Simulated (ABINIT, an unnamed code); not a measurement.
**BaSnF6 (R-3): changed settings of a GW run in ABINIT**

A base run on BaSnF6 (R-3), then changed inputs.

Method: PBEsol and many-body steps on it, plane waves, in ABINIT 10.8.3.

**1. The structure**

The structure is trigonal, space group R-3 (No. 148). The conventional cell has a = 7.403 Å, b = 7.403 Å, c = 7.406 Å, α = 90.00°, β = 90.00°, γ = 120.00°. Ba has 12 F at 2.80 to 2.93 Å nearest. Nearest to Sn lie 6 F at 1.98 Å. F has 1 Sn at 1.98 Å and 2 Ba at 2.80 to 2.93 Å nearest. Farther neighbours and most contacts between anions are not listed.

The cell and positions are those that the Materials Project relaxed with its own functionals (PBE, PBE+U or r2SCAN), kept fixed. Spin-orbit coupling is left out unless a step names it.

**2. Screening, 2×2×2 mesh, 110 bands, screening to 114.3 eV**

This step: ABINIT 10.8.3; RPA screening on PBEsol, plane waves, norm-conserving pseudopotentials.

The RPA dielectric matrix is built and inverted for each q.

File run.abi:

```
acell 3*1.0 Angstrom
rprim 
  3.701286472037 2.136938740979 2.468737320700
  -3.701286472037 2.136938740979 2.468737320700
  0.000000000000 -4.273877481957 2.468737320700
ntypat 3
znucl 56 50 9
natom 8
typat 1 2 3 3 3 3 3 3
xred 
  0.000000000000 0.000000000000 0.000000000000
  0.500000000000 0.500000000000 0.500000000000
  0.270237980000 0.163880790000 0.569378450000
  0.569378450000 0.270237980000 0.163880790000
  0.836119210000 0.430621550000 0.729762020000
  0.430621550000 0.729762020000 0.836119210000
  0.729762020000 0.836119210000 0.430621550000
  0.163880790000 0.569378450000 0.270237980000
pp_dirpath "pseudos"
pseudos "Ba.upf, Sn.upf, F.upf"
ecut 36
ngkpt 2 2 2
nshiftk 1
shiftk 0 0 0
kptopt 1
chksymbreak 0
istwfk *1
occopt 1
irdwfk 1
optdriver 3
nband 110
ecuteps 4.2
inclvkb 2
awtr 1
symchi 1
indata_prefix "in"
outdata_prefix "out"
tmpdata_prefix "tmp"
```

Launch:

```sh
$ OMP_NUM_THREADS=1 mpirun -n 4 abinit run.abi > log
```

The program printed:

```text
.Version 10.8.3 of ABINIT. v10.8.2 released Aug 2026.

 Symmetries : space group R-3 (#148); Bravais hR (rhombohedral)
[... echo of the input left out ...]
== DATASET  1 ==================================================================
-   mpi_nproc: 4, omp_nthreads: 1 (-1 if OMP is not activated)

--- !DatasetInfo
iteration_state: {dtset: 1, }
dimensions: {natom: 8, nkpt: 4, mband: 110, nsppol: 1, nspinor: 1, nspden: 1, mpw: 8173, }
cutoff_energies: {ecut:  36.0, pawecutdg:  -1.0, }
electrons: {nelect:   6.60000000E+01, charge:   0.00000000E+00, occopt:   1.00000000E+00, tsmear:   1.00000000E-02, }

 SCREENING: Calculation of the susceptibility and dielectric matrices

 Based on a program developped by R.W. Godby, V. Olevano, G. Onida, and L. Reining.
 Incorporated in ABINIT by V. Olevano, G.-M. Rignanese, and M. Torrent.
.Using double precision arithmetic ; gwpc =  8

[... cell and pseudopotentials left out ...]
--------------------------------------------------------------------------------

 ==== K-mesh for the wavefunctions ====
 Number of points in the irreducible wedge :     4
[... list of points left out ...]
 Together with  6 symmetry operations and time-reversal symmetry
 yields     8 points in the full Brillouin Zone.

 ==== Q-mesh for the screening function ====
 Number of points in the irreducible wedge :     4
[... list of points left out ...]
 Together with  6 symmetry operations and time-reversal symmetry
 yields     8 points in the full Brillouin Zone.

 setmesh: FFT mesh size selected  =    36x   36x   36
          total number of points  =        46656

 vcoul_init : cutoff-mode = AUXILIARY_FUNCTION
 q-points for optical limit:   1
     1)      0.000010    0.000020    0.000030

- screening: taking advantage of time-reversal symmetry
- Maximum band index for partially occupied states nbvw = 33
- Remaining bands to be divided among processors   nbcw = 77
- Number of bands treated by each node ~19

 Number of electrons calculated from density =   66.0000; Expected =   66.0000
 average of density, n =  0.083479
 r_s =    1.4194
 omega_plasma =   27.8704 [eV]

 calculating chi0 at frequencies [eV] :
  1    0.000000E+00    0.000000E+00
  2    0.000000E+00    2.787044E+01

--------------------------------------------------------------------------------
  q-point number  1        q = ( 0.000000, 0.000000, 0.000000) [r.l.u.]
--------------------------------------------------------------------------------
[... chi0 elements left out ...]
 For q-point:  0.000010 0.000020 0.000030
  dielectric constant =   2.4230
  dielectric constant without local fields =   2.6404

  Average fulfillment of the sum rule on Im[epsilon] for q-point    1 :     40.38  [%]
[... wings left out ...]
  q-point number  2        q = ( 0.500000, 0.000000, 0.000000) [r.l.u.]
--------------------------------------------------------------------------------
[... chi0 elements left out ...]
  Average fulfillment of the sum rule on Im[epsilon] for q-point    2 :     47.62  [%]

 [... 2 further q-points ...]
```

Run time: 31 s. Hardware: 4 MPI ranks of Arm Neoverse V2, shared host; peak memory 1.3 GiB.

This step gave:

```yaml
eps_infinity_with_local_fields_on_this_mesh_along_the_program_s_q_direction: 2.423
the_same_without_local_fields: 2.640
plasma_frequency: 27.87 eV
plane_waves_in_the_screening_matrix: 335
```

Local fields lower ε∞ by 8 %. On a Γ-centred mesh this coarse the value itself is usually too large, while a short band sum pulls it down.

**3. Base**

The self-energy is evaluated for the states that the input lists, and the levels follow from it, in one-shot runs by the linearised quasiparticle equation.

This step: G0W0 on PBEsol, plane waves, norm-conserving pseudopotentials.

run.abi, as its differences from that of step 2:

```diff
@@ -29,8 +29,17 @@
 irdwfk 1
-optdriver 3
+optdriver 4
 nband 110
+gwcalctyp 0
+ecutsigx 36
+symsigma 1
+nkptgw 2
+kptgw 
+  0.5000000000 0.0000000000 0.0000000000
+  0.0000000000 0.0000000000 0.0000000000
+bdgw 
+  32 35
+  31 36
 ecuteps 4.2
-inclvkb 2
-awtr 1
-symchi 1
+irdscr 1
+ppmodel 1
 indata_prefix "in"
```

The program printed:

```text
.Version 10.8.3 of ABINIT. v10.8.2 released Aug 2026.

 Symmetries : space group R-3 (#148); Bravais hR (rhombohedral)
[... echo of the input left out ...]
== DATASET  1 ==================================================================
-   mpi_nproc: 4, omp_nthreads: 1 (-1 if OMP is not activated)

--- !DatasetInfo
iteration_state: {dtset: 1, }
dimensions: {natom: 8, nkpt: 4, mband: 110, nsppol: 1, nspinor: 1, nspden: 1, mpw: 8173, }
cutoff_energies: {ecut:  36.0, pawecutdg:  -1.0, }
electrons: {nelect:   6.60000000E+01, charge:   0.00000000E+00, occopt:   1.00000000E+00, tsmear:   1.00000000E-02, }

 SIGMA: Calculation of the GW corrections

 Based on a program developped by R.W. Godby, V. Olevano, G. Onida, and L. Reining.
 Incorporated in ABINIT by V. Olevano, G.-M. Rignanese, and M. Torrent.
.Using double precision arithmetic ; gwpc =  8

[... cell and pseudopotentials left out ...]
--------------------------------------------------------------------------------

 ==== K-mesh for the wavefunctions ====
 Number of points in the irreducible wedge :     4
[... list of points left out ...]
 Together with  6 symmetry operations and time-reversal symmetry
 yields     8 points in the full Brillouin Zone.

 ==== Q-mesh for screening function ====
 Number of points in the irreducible wedge :     4
[... list of points left out ...]
 Together with  6 symmetry operations and time-reversal symmetry
 yields     8 points in the full Brillouin Zone.

 vcoul_init : cutoff-mode = AUXILIARY_FUNCTION
 q-points for optical limit:   1
     1)      0.000010    0.000020    0.000030
 setmesh: FFT mesh size selected  =    50x   50x   50
          total number of points  =       125000

 Number of electrons calculated from density =   66.0000; Expected =   66.0000
 average of density, n =  0.083479
 r_s =    1.4194
 omega_plasma =   27.8704 [eV]

 === KS Band Gaps ===
  >>>> For spin  1
   Minimum direct gap =   5.3077 [eV], located at k-point      :   0.0000  0.0000  0.0000
   Fundamental gap    =   5.2959 [eV], Top of valence bands at :   0.5000  0.0000  0.0000
                                       Bottom of conduction at :   0.0000  0.0000  0.0000
 SIGMA fundamental parameters:
 PLASMON POLE MODEL  1
 number of plane-waves for SigmaX                 8173
 number of plane-waves for SigmaC and W            335
 number of plane-waves for wavefunctions          8173
 number of bands                                   110
 number of independent spin polarizations            1
 number of spinorial components                      1
 number of k-points in IBZ                           4
 number of q-points in IBZ                           4
 number of symmetry operations                       6
 number of k-points in BZ                            8
 number of q-points in BZ                            8
 number of frequencies for dSigma/dE                 9
 frequency step for dSigma/dE [eV]                0.25
 number of omega for Sigma on real axis              0
 max omega for Sigma on real axis  [eV]           0.00
 zcut for avoiding poles [eV]                     0.10

 EPSILON^-1 parameters (SCR file):
 dimension of the eps^-1 matrix on file            335
 dimension of the eps^-1 matrix used               335
 number of plane-waves for wavefunctions          8173
 number of bands                                   110
 number of q-points in IBZ                           4
 number of frequencies                               2
 number of real frequencies                          1
 number of imag frequencies                          1

 matrix elements of self-energy operator (all in [eV])

 Perturbative Calculation

--- !SelfEnergy_ee
iteration_state: {dtset: 1, }
kpoint     : [   0.500,    0.000,    0.000, ]
spin       : 1
KS_gap     :    6.419
QP_gap     :   10.427
Delta_QP_KS:    4.008
data: !SigmaeeData |
     Band     E0 <VxcDFT>   SigX SigC(E0)      Z dSigC/dE  Sig(E)    E-E0       E
       32   0.187 -22.587 -30.231   5.634   0.801  -0.249 -24.197  -1.610  -1.423
       33   0.323 -22.681 -30.379   5.673   0.802  -0.247 -24.305  -1.624  -1.300
       34   6.742 -18.621 -13.830  -1.989   0.851  -0.175 -16.236   2.385   9.127
       35   9.169 -11.620  -6.766  -2.738   0.878  -0.139  -9.762   1.858  11.027

--- !SelfEnergy_ee
iteration_state: {dtset: 1, }
kpoint     : [   0.000,    0.000,    0.000, ]
spin       : 1
KS_gap     :    5.308
QP_gap     :    8.960
Delta_QP_KS:    3.652
data: !SigmaeeData |
     Band     E0 <VxcDFT>   SigX SigC(E0)      Z dSigC/dE  Sig(E)    E-E0       E
       31   0.242 -22.696 -30.261   5.595   0.802  -0.247 -24.276  -1.580  -1.339
       32   0.242 -22.696 -30.261   5.595   0.802  -0.247 -24.276  -1.580  -1.339
       33   0.312 -22.543 -30.322   5.704   0.802  -0.248 -24.207  -1.664  -1.352
       34   5.619 -15.649 -11.132  -2.217   0.865  -0.157 -13.660   1.989   7.608
       35  10.112 -12.037  -6.792  -2.797   0.875  -0.143  -9.895   2.142  12.254
       36  10.112 -12.037  -6.792  -2.797   0.875  -0.143  -9.895   2.142  12.254

== END DATASET(S) ==============================================================
================================================================================

 -outvars: echo values of variables after computation  --------
           etotal      0.0000000000E+00
            nband         110
             nkpt           4
          spgroup         148
 [... the other variables as echoed above ...]

 Calculation completed.
```

Elapsed: 11 s, on 4 MPI ranks; peak memory 0.89 GiB.

This step gave:

- G0W0 gap on the points computed: 8.908 eV
- starting gap on the mesh: 5.296 eV
- k of the valence top: 0.5, 0, 0
- k of the conduction bottom: 0, 0, 0
- Z at the valence top: 0.802
- Z at the conduction bottom: 0.865
- least direct G0W0 gap on the computed points: 8.947 eV

The gap on the mesh goes from 5.30 eV to 8.91 eV, a correction of +3.61 eV.

**4. Exchange cutoff**

run.abi, as its differences from that of step 3:

```diff
@@ -32,3 +32,3 @@
 gwcalctyp 0
-ecutsigx 36
+ecutsigx 10.8
 symsigma 1
```

The program printed:

```text
.Version 10.8.3 of ABINIT. v10.8.2 released Aug 2026.

 Symmetries : space group R-3 (#148); Bravais hR (rhombohedral)
[... echo of the input left out ...]
== DATASET  1 ==================================================================
-   mpi_nproc: 4, omp_nthreads: 1 (-1 if OMP is not activated)

--- !DatasetInfo
iteration_state: {dtset: 1, }
dimensions: {natom: 8, nkpt: 4, mband: 110, nsppol: 1, nspinor: 1, nspden: 1, mpw: 8173, }
cutoff_energies: {ecut:  36.0, pawecutdg:  -1.0, }
electrons: {nelect:   6.60000000E+01, charge:   0.00000000E+00, occopt:   1.00000000E+00, tsmear:   1.00000000E-02, }

 SIGMA: Calculation of the GW corrections

 Based on a program developped by R.W. Godby, V. Olevano, G. Onida, and L. Reining.
 Incorporated in ABINIT by V. Olevano, G.-M. Rignanese, and M. Torrent.
.Using double precision arithmetic ; gwpc =  8

[... cell and pseudopotentials left out ...]
--------------------------------------------------------------------------------

 ==== K-mesh for the wavefunctions ====
 Number of points in the irreducible wedge :     4
[... list of points left out ...]
 Together with  6 symmetry operations and time-reversal symmetry
 yields     8 points in the full Brillouin Zone.

 ==== Q-mesh for screening function ====
 Number of points in the irreducible wedge :     4
[... list of points left out ...]
 Together with  6 symmetry operations and time-reversal symmetry
 yields     8 points in the full Brillouin Zone.

 vcoul_init : cutoff-mode = AUXILIARY_FUNCTION
 q-points for optical limit:   1
     1)      0.000010    0.000020    0.000030
 setmesh: FFT mesh size selected  =    40x   40x   40
          total number of points  =        64000

 Number of electrons calculated from density =   66.0000; Expected =   66.0000
[...]
number of omega for Sigma on real axis              0
 max omega for Sigma on real axis  [eV]           0.00
 zcut for avoiding poles [eV]                     0.10

 EPSILON^-1 parameters (SCR file):
 dimension of the eps^-1 matrix on file            335
 dimension of the eps^-1 matrix used               335
 number of plane-waves for wavefunctions          8173
 number of bands                                   110
 number of q-points in IBZ                           4
 number of frequencies                               2
 number of real frequencies                          1
 number of imag frequencies                          1

 matrix elements of self-energy operator (all in [eV])

 Perturbative Calculation

--- !SelfEnergy_ee
iteration_state: {dtset: 1, }
kpoint     : [   0.500,    0.000,    0.000, ]
spin       : 1
KS_gap     :    6.419
QP_gap     :   10.207
Delta_QP_KS:    3.788
data: !SigmaeeData |
     Band     E0 <VxcDFT>   SigX SigC(E0)      Z dSigC/dE  Sig(E)    E-E0       E
       32   0.187 -22.587 -29.400   5.634   0.801  -0.249 -23.531  -0.944  -0.757
       33   0.323 -22.681 -29.536   5.673   0.802  -0.247 -23.629  -0.948  -0.624
       34   6.742 -18.621 -13.296  -1.989   0.851  -0.175 -15.781   2.840   9.582
[...]
--- !SelfEnergy_ee
iteration_state: {dtset: 1, }
kpoint     : [   0.000,    0.000,    0.000, ]
spin       : 1
KS_gap     :    5.308
QP_gap     :    8.597
Delta_QP_KS:    3.289
data: !SigmaeeData |
     Band     E0 <VxcDFT>   SigX SigC(E0)      Z dSigC/dE  Sig(E)    E-E0       E
[...]
35  10.112 -12.037  -6.627  -2.797   0.875  -0.143  -9.750   2.287  12.399
       36  10.112 -12.037  -6.627  -2.797   0.875  -0.143  -9.750   2.287  12.399

== END DATASET(S) ==============================================================
================================================================================

 -outvars: echo values of variables after computation  --------
           etotal      0.0000000000E+00
            nband         110
             nkpt           4
          spgroup         148
 [... the other variables as echoed above ...]

 Calculation completed.
```

It took 10 s on 4 MPI ranks; peak memory 0.83 GiB.

Numbers from this step:

* G0W0 gap on the points computed: 8.537 eV
* starting gap on the mesh: 5.296 eV
* k of the valence top: 0.5, 0, 0
* k of the conduction bottom: 0, 0, 0
* Z at the valence top: 0.802
* Z at the conduction bottom: 0.865
* least direct G0W0 gap on the computed points: 8.58 eV

(Part 1 of 2 ends here.)

[Paths, hosts, dates, memory and timing lines, banners, echoed tables and standing remarks are left out of the program output.]

[Logs are printed without paths, hosts, clocks, repeated set-up lines and the standing remarks that a program may print on its own settings, such as how far it seeks lower states.]

[Runs of the session that timed out or met a known fault of the program may be left out.]

[Hosts, paths, dates, database ids (printed as entryN), source tags and the programs' standing remarks are cut or masked in the printed files.]

[G0W0 gaps are taken among the corrected bands and points alone; a level outside them can change the order at an edge.]

[Where the unnamed code stands beside ABINIT at settings called matched, ABINIT's density can come from a denser mesh and the files from another edition; pairs whose starting gaps differed by over 0.03 eV were left out, so agreement reads better than it is.]
